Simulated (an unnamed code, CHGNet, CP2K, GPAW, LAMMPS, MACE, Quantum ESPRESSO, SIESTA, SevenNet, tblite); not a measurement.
# Codes compared on amorphous 59Ga2O3-41P2O5 (mol %) (64 atoms)

Wanted: errors of other methods on amorphous 59Ga2O3-41P2O5 (mol %) (64 atoms). A plane-wave run serves as the reference.

Program: the unnamed code. Level of theory: Kohn-Sham DFT, PBE, PAW, plane waves. Results are calculated unless marked as measured.

## Step 1: Set-up

The cell holds 64 atoms: 13 Ga, 9 P and 42 O. Cell: a = 9.037 Å, b = 9.037 Å, c = 9.037 Å, α = 90.0°, β = 90.0°, γ = 90.0°. 64 atoms (13 Fe, 9 P, 42 O) placed at random at 3.33 g/cm³, melted at 5000 K for 10 ps at fixed volume with the Morse and Coulomb pair potential with partial charges (Pedone, Malavasi, Menziani, Cormack and Segre, J. Phys. Chem. B 110, 11780 (2006)). Quenched from 5000 K to 300 K at 100 K/ps and fixed volume, held 10 ps at zero pressure, then minimised at fixed cell. Then Fe was replaced by Ga and the cell scaled by 1.005 (the potential has no terms for the new elements, so the cell is a start for a DFT relaxation).

## Step 2: Plane-wave reference

The PAW files are the set soft_2.

The input, input.yaml:

```yaml
crystal:
  lattice:
    - [9.03743, 0.0, 0.0]
    - [0.0, 9.03743, 0.0]
    - [0.0, 0.0, 9.03743]
  atoms:
    - { symbol: Ga, position: [0.15995, 0.73606, 0.69462] }
    - { symbol: Ga, position: [0.32722, 0.03062, 0.2408] }
    - { symbol: Ga, position: [0.06815, 0.171, 0.51446] }
    - { symbol: Ga, position: [0.56524, 0.66918, 0.59189] }
    [... 54 atom lines left out ...]
    - { symbol: O, position: [0.05587, 0.6679, 0.01083] }
    - { symbol: O, position: [0.20933, 0.34992, 0.54832] }
    - { symbol: O, position: [0.47022, 0.09657, 0.37452] }
    - { symbol: O, position: [0.95459, 0.79919, 0.6426] }
    - { symbol: O, position: [0.21445, 0.52845, 0.76521] }
    - { symbol: O, position: [0.3548, 0.17197, 0.07012] }
kpoints:
  mp_grid: { grid: [1, 1, 1] }
hamiltonian:
  xc: pbe
scf:
  occupations: { method: fermi_dirac, width: 0.05 }
output:
  forces: true
  eigenvalues: true
  populations: true
  stress: true
```

Run with:

```
> dft run input.yaml --threads 8 --pin off --max-ram 15872MiB --backend cpu --events-out ev --progress --plain --runs-dir out
```

Numbers of over 12 decimals in the logs are rounded to 6 here.

The log of the run:

```text
[...]
Pseudopotentials: kind: paw
Pseudopotential: Ga, paw, valence charge 13, recommended cutoff 420 eV (normal), Ga.paw
Pseudopotential: P, paw, valence charge 5, recommended cutoff 420 eV (normal), P.paw
Pseudopotential: O, paw, valence charge 6, recommended cutoff 420 eV (normal), O.paw
[... 5 lines on functional and potentials left out ...]
Crystal: 64 atoms, lattice volume = 738.133 Å³
Basis set: ecut = 420 eV, 14411 PW (Γ), exchange–correlation on 128×128×128 points (8 copies of the dense FFT grid, shifted against one another)
Bands: 297, of which v1, the nominal top of the filled ones, is band 233 counted from 1 (232 counted from 0)
Symmetry: 1 space group operations
Space group: P1 (ITA 1), of the structure as read, at distance tolerance 9.0e-5 Å
k-points: 1
[... 7 lines on functional and potentials left out ...]
Initial density: superposition of atomic densities (neutral atoms: chi_scale 0, normalization atom), corrected by the library's trained network
Initial wavefunctions: pseudopotential atomic-orbital guess
[...]
SCF iter   1: F=—  HF=-79823.882870 eV  |F-HF|=—  |Δ(HF+E_count)|=         —  Δρ=3.82e-3  dr2=1.36e-1  ethr=1.77e-3  ⟨swp⟩=6.0  Hψ=1306  notcnv=0  defer=44
preconditioner: auto → Resta (q_TF=auto, 2.527 Å⁻¹)  ε∞=4.0  [insulator: Δε(μ)=1.524 eV  Ē_g=17.165 eV  σ=0.050 eV  W_gap=1.00  n_scr=202 (ndim 8)  ℏωp=29.5 eV  f_vac=0.093  D(μ)=0.00/eV (n_scr^D=0)  ε∞_Penn≈4.0]
[...]
SCF iter   9: F=—  HF=-79823.862870 eV  |F-HF|=—  |Δ(HF+E_count)|=   8.95e-7  Δρ=8.66e-6  dr2=5.29e-7  ethr=4.22e-10  ⟨swp⟩=2.0  Hψ=471  notcnv=0  defer=57
SCF iter  10: F=-79823.862870 eV  HF=-79823.862870 eV  |F-HF|=3.31e-8  |Δ(HF+E_count)|=  8.15e-10  Δρ=2.99e-6  dr2=7.32e-8  ethr=2.15e-11  ⟨swp⟩=15.0  Hψ=1716  notcnv=0
SCF 1 converged in 10 iterations: F = -79823.862870 eV  dr2 = 7.32e-8
[...]
SCF converged after 10 iterations
Free energy (F): -79823.862870 eV
Harris-Foulkes:  -79823.862870 eV  (|F-HF|=3.31e-8)
Internal energy: -79823.862866 eV  (E = F + TS)
E sigma→0 (E₀):  -79823.862868 eV
Entropy (-TS):   -0.000003 eV (-0.000 meV/atom)
Fermi energy:    6.755214 eV
--- Per-component energies (eV) ---
[...]
Σ components = -79823.862870   (vs F -79823.862870, Δ=0.00e0)
--- Forces (eV/Å), atoms counted from 1 ---
  atom   1  Ga     0.18839305     0.43589087    -0.91171276
  atom   2  Ga    -0.38730434    -0.38966498     0.71153646
  atom   3  Ga     0.74710777    -0.70178916     0.36373341
  atom   4  Ga     0.45198976     0.25922396     0.09279480
[...]
atom  64  O     -0.04685228    -1.91533003    -0.30620378
  max |Σ_I F_I| component: 4.19e-5 eV/Å
--- Stress (GPa, compression-positive) ---
       -2.953994       0.633508       1.034365
        0.633505      -0.542283       1.296747
        1.034367       1.296754       0.940758
  P = ⅓ Tr σ = -0.8518 GPa (-8.518 kbar)
--- Band table (eV) ---
  k-point 0: bands = ["-16.3266", "-16.0416", "-15.7808", "-15.5645", [... 281 levels ...], "15.8577", "15.8921", "15.9331", "16.0370", "16.1059", "16.1919", "16.2626", "16.3187", "16.3671", "16.4523", "16.5519", "16.5968"]
--- Löwdin populations: 64 sites ---
  site symbol       q [e]
     0     Ga     11.9329
     1     Ga     11.9721
     2     Ga     11.9697
[...]
63      O      6.6942
  spilling = 0.009133 (of n_electrons = 466.000000)
```

Elapsed: 4.5 s, on 8 threads of Arm Neoverse V2, shared host; peak memory 1 GiB; 30 s of CPU time.

The run gave:

```
free energy                                      : -79823.8629 eV
free energy per atom                             : -1247.2479 eV/atom
SCF cycles                                       : 10
pressure                                         : -0.8518 GPa
r.m.s. force component                           : 1.009 eV/Å
longest force                                    : 3.385 eV/Å
Fermi energy                                     : 6.755 eV
gap (highest filled to lowest empty level) : 1.385 eV
spilling of the projection                       : 0.009133
```

Neighbours are counted within 2.50 Å (O-Ga), 1.98 Å (O-P).

Length of the force by element and coordination:

```tsv
element	coordination	atoms	mean length of the force (eV/Å)	spread	least	most
Ga	all	13	1.14	0.456	0.344	1.83
Ga	5	7	1.13	0.410	0.344	1.83
Ga	6	5	1.12	0.542	0.529	1.77
Ga	7	1	1.36	0	1.36	1.36
O	all	42	1.70	0.697	0.463	3.32
O	2	20	1.71	0.581	0.558	3.28
O	3	20	1.74	0.810	0.463	3.32
O	4	2	1.20	0.02	1.18	1.22
P	all	9	1.61	1.06	0.365	3.39
```

Löwdin charges by element and coordination (they lack the spilled electrons, 0.066 e an atom on average):

```tsv
element	coordination	atoms	mean charge (e)	spread	least	most
Ga	all	13	1.06	0.0283	1.02	1.11
Ga	5	7	1.08	0.0251	1.03	1.11
Ga	6	5	1.04	0.0169	1.02	1.07
Ga	7	1	1.02	0	1.02	1.02
O	all	42	-0.703	0.037	-0.760	-0.615
O	2	20	-0.730	0.0191	-0.760	-0.695
O	3	20	-0.684	0.0263	-0.729	-0.629
O	4	2	-0.618	0.0021	-0.620	-0.615
P	all	9	2.22	0.0104	2.21	2.24
```

The levels nearest the highest filled one (over half full), pooled over k-points and spins:

```tsv
level less the highest filled one (eV)	occupation
-0.628	2
-0.552	2
-0.451	2
-0.352	2
-0.0497	2
0	2
1.39	0
2.73	0
3.13	0
3.16	0
3.42	0
3.56	0
```

## Step 3: Structure statistics

Density 4.18 g/cm³, 11.53 Å³ an atom.

g(r), total and by pair (bins of 0.2 Å):

```tsv
r (Å)	total	O-O	O-Ga	O-P	Ga-Ga	Ga-P	P-P
1.50	2.21	0.00	0.00	11.95	0.00	0.00	0.00
1.70	0.00	0.00	0.00	0.00	0.00	0.00	0.00
1.90	1.00	0.00	3.74	0.00	0.00	0.00	0.00
2.10	1.04	0.00	3.89	0.00	0.00	0.00	0.00
2.30	0.51	0.48	1.13	0.00	0.00	0.00	0.00
2.50	1.09	2.20	0.44	0.12	0.00	0.00	0.00
2.70	1.04	2.28	0.15	0.11	0.00	0.00	0.00
2.90	1.07	1.92	0.32	0.38	0.39	1.19	0.00
3.10	1.08	1.32	0.73	0.31	2.12	2.82	0.74
3.30	0.97	0.62	0.44	1.08	2.23	4.80	0.69
3.50	0.96	0.62	0.74	1.52	1.94	2.31	0.00
3.70	1.14	0.75	1.45	1.53	2.31	0.75	0.53
3.90	0.97	0.65	1.23	1.48	0.91	0.34	1.40
4.10	0.87	0.69	1.11	1.02	0.00	1.03	1.32
4.30	1.01	0.65	1.56	1.30	0.38	0.41	1.95
```

Bonds by pair of elements; cutoffs follow the first minimum of g(r), held within bounds set by covalent radii, and pairs that aren't listed don't count as bonded:

```tsv
pair A-B	cutoff (Å)	bonds	mean length (Å)	spread (Å)	shortest (Å)	B about A	A about B
O-Ga	2.5	72	2.08	0.157	1.87	1.71	5.54
O-P	1.98	36	1.53	0.018	1.50	0.857	4
```

How many atoms have how many bonded neighbours:

```tsv
element	mean	2	3	4	5	6	7
Ga	5.54	0	0	0	7	5	1
O	2.57	20	20	2	0	0	0
P	4	0	0	9	0	0	0
```

Oxygen atoms by the number of network formers (Si, P, Ge, B, Al, As, Ga) bound to them:

```tsv
network formers bound to O	O atoms	per cent
0	0	0
1	0	0
2	20	47.6
3	20	47.6
4	2	4.8
```

Network units: each former by its oxygen neighbours and how many of them bridge to another former:

```tsv
former	O neighbours	bridging O	atoms
P	4	4	9
Ga	5	5	7
Ga	6	6	5
Ga	7	7	1
```

## Step 4: What was run beside it

The programs:
- CHGNet: machine-learned potential, published weights.
- CP2K 2026.2: Gaussian basis with GTH pseudopotentials and a plane-wave density; labels give functional, basis (MOLOPT sets; SR short-range, UZH the newer set with its own potentials), grid cutoff/relative cutoff and solver (OT: orbital transformation; TRS4, TC2, SIGN: linear-scaling purification with its sparsity filter), or its built-in tight binding.
- GPAW 26.7.0: PAW with atomic orbitals (LCAO), plane waves or a real-space grid of spacing h.
- MACE: machine-learned potential, published weights.
- Quantum ESPRESSO 7.5: plane waves; labels (QE) give functional, pseudopotential set and cutoffs of waves/density.
- SIESTA 5.4.2: numerical atomic orbitals, whose automatically made sets are far from complete, with PseudoDojo norm-conserving potentials that we converted to its format (checked against plane waves on the same files for H, C, O, Si, Ge and Ca alone); labels give functional, basis size, energy shift and mesh cutoff.
- SevenNet: machine-learned potential, published weights.
- tblite 0.8.0: extended tight binding, driven from Python.

All use the same cell and atoms; the electronic-structure runs use the same k-mesh, and an electronic temperature of 580 K (0.05 eV) where levels are smeared.

Differences are against the plane-wave reference, forces as r.m.s. over components; share is that over the reference's r.m.s. force, slope the least-squares factor from reference forces to these. Total energies of different programs have different zeros and aren't compared.

```tsv
run	Δ force, r.m.s. (meV/Å)	share (%)	slope	Δ pressure (GPa)	Δ gap (eV)	cores	CPU time	memory (GiB)
reference	-	-	-	-	-	8	30 s	1.0
CHGNet 0.3.0 potential	169	16.7	0.910	-0.563	-	1	-	-
CP2K PBE, DZVP-MOLOPT-SR, 210/50 Ry, OT CG (coarse)	2501	248	1.161	2.75	-0.125	2	-	-
CP2K PBE, DZVP-MOLOPT-SR, 300/50 Ry, OT CG (coarse)	1450	144	0.987	2.76	-0.12	2	-	-
CP2K PBE, DZVP-MOLOPT-SR, 600/50 Ry, OT CG	88.6	8.78	1.025	1.42	-0.111	4	-	-
CP2K PBE, DZVP-MOLOPT-SR, 600/50 Ry, diagonalisation	88.6	8.78	1.025	1.42	-0.110	4	-	-
CP2K PBE, SZV-MOLOPT-SR, 600/50 Ry, OT CG (coarse)	3182	315	3.267	33.5	-0.752	2	-	-
CP2K PBE, TZVP-UZH, 600/50 Ry, OT CG	70.4	6.98	1.007	0.988	-0.0791	4	-	-
CP2K RPBE, PBE potentials, DZVP-MOLOPT-SR, 600/50 Ry, OT CG	231	22.9	0.994	4.05	-0.0178	4	-	-
GPAW PBE, LCAO dzp, h 0.18 Å	518	51.4	1.308	-	-0.215	1	-	-
GPAW PBE, LCAO dzp, h 0.22 Å (coarse)	537	53.3	1.311	-	-0.224	1	-	-
GPAW PBE, LCAO sz(dzp), h 0.18 Å (coarse)	3074	305	3.142	-	-0.697	1	-	-
GPAW PBE, LCAO szp(dzp), h 0.18 Å (coarse)	643	63.8	1.409	-	-0.305	1	-	-
MACE MPA-0 medium potential	108	10.7	0.930	-0.212	-	1	-	-
QE PBE, sg15-1.2, 60/240 Ry (coarse)	70.8	7.02	0.952	-16.6	0.0153	2	-	-
QE PBE, sssp-1.3.0-efficiency, 60/480 Ry	70.7	7.01	1.049	0.380	-0.0097	2	-	-
SIESTA PBE, DZ, shift 0.01 Ry, mesh 500 Ry (coarse)	2310	229	2.597	18.7	-0.311	2	-	-
SIESTA PBE, DZP, shift 0.01 Ry, mesh 500 Ry	273	27.0	1.192	2.80	-0.179	2	-	-
SIESTA PBE, DZP, shift 0.01 Ry, mesh 700 Ry	273	27.0	1.192	2.80	-0.179	2	-	-
SIESTA PBE, SZP, shift 0.01 Ry, mesh 500 Ry (coarse)	773	76.7	1.575	6.33	-0.195	2	-	-
SIESTA revPBE, PBE potentials, DZP, shift 0.01 Ry, mesh 500 Ry	251	24.8	1.167	5.14	-0.081	2	-	-
SevenNet l3i5 potential	76.9	7.63	0.954	-0.485	-	1	-	-
tblite GFN2-xTB	351	34.8	0.753	-3.56	-	1	-	-
```

Rows marked coarse were listed beforehand as settings not expected to be converged; some can still land near the reference.

CPU time is summed over cores on a shared host, where runs went side by side, so it is rough.

Left out of the table, since they converged to an unphysical state: CP2K PBE, SZV-MOLOPT-SR, 600/50 Ry, TC2 filter 1e-05, SCF 1e-06 (forces off by up to 845 eV/Å); CP2K PBE, SZV-MOLOPT-SR, 600/50 Ry, TC2 filter 1e-03, SCF 1e-04 (forces off by up to 484 eV/Å).

Left out of this page: tblite IPEA1-xTB (killed or ended with an error).

Runs without a result: CP2K GFN1-xTB, OT DIIS (not converged); CP2K PBE, SZV-MOLOPT-SR, 600/50 Ry, TC2 filter 1e-06, SCF 1e-06 (not converged, the SCF not settling).

Mean charges by element (e), by run and scheme:

```tsv
run	scheme	Ga	P	O
reference	Löwdin	+1.06	+2.22	-0.70
CP2K PBE, DZVP-MOLOPT-SR, 600/50 Ry, OT CG	Mulliken	+0.87	+0.83	-0.45
CP2K PBE, DZVP-MOLOPT-SR, 600/50 Ry, diagonalisation	Mulliken	+0.87	+0.83	-0.45
CP2K PBE, TZVP-UZH, 600/50 Ry, OT CG	Mulliken	+1.52	+1.41	-0.77
CP2K RPBE, PBE potentials, DZVP-MOLOPT-SR, 600/50 Ry, OT CG	Mulliken	+0.95	+0.85	-0.48
SIESTA PBE, DZP, shift 0.01 Ry, mesh 500 Ry	Hirshfeld	+0.50	+0.39	-0.24
SIESTA PBE, DZP, shift 0.01 Ry, mesh 700 Ry	Hirshfeld	+0.50	+0.39	-0.24
SIESTA revPBE, PBE potentials, DZP, shift 0.01 Ry, mesh 500 Ry	Hirshfeld	+0.51	+0.39	-0.24
tblite GFN2-xTB	Mulliken	+0.31	+0.61	-0.23
```

The reference's Löwdin charges lack the electrons that the projection spills, 0.066 e an atom on average.

Within one program, basis, potentials and functional, energies share a zero. Each run against its twin at the usual cutoff or grid and solver:

```tsv
run	twin	Δ energy (meV/atom)	Δ force, r.m.s. (meV/Å)
CP2K PBE, DZVP-MOLOPT-SR, 210/50 Ry, OT CG	DZVP-MOLOPT-SR, 600/50 Ry, OT CG	-72.7	2502
CP2K PBE, DZVP-MOLOPT-SR, 300/50 Ry, OT CG	DZVP-MOLOPT-SR, 600/50 Ry, OT CG	-36.0	1462
CP2K PBE, DZVP-MOLOPT-SR, 600/50 Ry, diagonalisation	DZVP-MOLOPT-SR, 600/50 Ry, OT CG	0	0.08
GPAW PBE, LCAO dzp, h 0.22 Å	LCAO dzp, h 0.18 Å	210	135
SIESTA PBE, DZP, shift 0.01 Ry, mesh 700 Ry	DZP, shift 0.01 Ry, mesh 500 Ry	-0.0191	0.945
```

## Step 5: Results

| Quantity | Value |
| --- | --- |
| reference r.m.s. force component | 1.01 eV/Å |
| nearest in forces | a tie at 7.0 % of 3 runs: CP2K PBE, TZVP-UZH, 600/50 Ry, OT CG; QE PBE, sg15-1.2, 60/240 Ry (coarse); QE PBE, sssp-1.3.0-efficiency, 60/480 Ry |
| farthest in forces | CP2K PBE, SZV-MOLOPT-SR, 600/50 Ry, OT CG (coarse), 315 % |

**Reading.** PBE on plane waves or a grid with other potentials, cutoffs or grids, coarse settings apart, differs from the reference by 7.0 % (QE PBE, sssp-1.3.0-efficiency, 60/480 Ry) of the r.m.s. force; potentials, valence shells or grid differ, and the table alone doesn't part them (QE's 60 Ry are 816 eV, against the reference's 420 eV). The PBE runs in local orbitals, coarse settings apart, differ by 7.0 % (CP2K PBE, TZVP-UZH, 600/50 Ry, OT CG) to 51 % (GPAW PBE, LCAO dzp, h 0.18 Å); basis, grid and potentials can all enter. Tight binding differs by 35 % (tblite GFN2-xTB); it is another model, with fitted parameters of its own, and the xTB methods hold dispersion. Machine-learned potentials differ by 7.6 % (SevenNet l3i5 potential) to 17 % (CHGNet 0.3.0 potential); they were trained on other programs' data. Rows with another functional or a dispersion term differ by 23 % (CP2K RPBE, PBE potentials, DZVP-MOLOPT-SR, 600/50 Ry, OT CG) to 25 % (SIESTA revPBE, PBE potentials, DZP, shift 0.01 Ry, mesh 500 Ry), which mixes the change of model with differences of basis and potentials, some of them made for another functional. CP2K PBE, SZV-MOLOPT-SR, 600/50 Ry, OT CG needed 72 SCF steps. Runs with settings chosen to be coarse differ by 7.0 % (QE PBE, sg15-1.2, 60/240 Ry) to 315 % (CP2K PBE, SZV-MOLOPT-SR, 600/50 Ry, OT CG), their programs' other errors included. tblite GFN2-xTB: its pressure misses by -3.6 GPa. SIESTA PBE, DZP, shift 0.01 Ry, mesh 500 Ry stiffens the forces by a factor of 1.19 while following their directions (correlation 0.988). At the same functional, gaps differ from the reference's 1.39 eV by between -0.75 and +0.02 eV. In pressure, CP2K PBE, SZV-MOLOPT-SR, 600/50 Ry, OT CG misses by +33.5 GPa, at the same functional. Charges hang on model, scheme and program or settings: among these rows the mean for P runs from +0.39 to +2.22 e. In the reference: filled and empty levels are parted by 1.39 eV (at Γ alone); a semilocal functional tends to put such gaps too low. In a disordered cell it changes from sample to sample, and tail or defect levels can set it. In the reference: mean Löwdin charges: Ga +1.06, O -0.70, P +2.22 e (they miss 0.91 % of the electrons, so they add up to more than the cell's charge). Periodic xTB results under one method name differ between programs and library versions. The potentials hold different valence shells: 466 electrons in the reference, 336 in GPAW; this bears on differences. GPAW's setups keep the filled d shell of Ga in the core. In our tests on small cells the SSSP efficiency potentials stood apart from two norm-conserving sets, for C–F bonds most and for P–O bonds less, so differences between them and other runs here needn't be the other run's error. GPAW's Ga setup keeps the 3d shell in the core. Machine-learned potentials mimic data converged in k, so the reference's own k-point error enters their differences. The quench rate of 100 K/ps is many orders above laboratory rates, so the cell is likely richer in defects and strain than a real sample. The network of bonds at the start is that of the classical potential that made the cell, and needn't be the one that DFT or experiment would give. The reference's stress is far from hydrostatic: its diagonal is -3.0, -0.5, 0.9 GPa, compression counted positive. The electronic-structure runs sample only Γ, in a cell whose shortest periodic width is 9 Å.

[Also dropped from logs without a mark: logging warnings of Python, and SIESTA's first energy breakdown and zero terms.]

[Logs are printed without paths, hosts, clocks, repeated set-up lines and the standing remarks that a program may print on its own settings, such as how far it seeks lower states.]

[Hosts, paths, dates, database ids (printed as entryN), source tags and the programs' standing remarks are cut or masked in the printed files.]
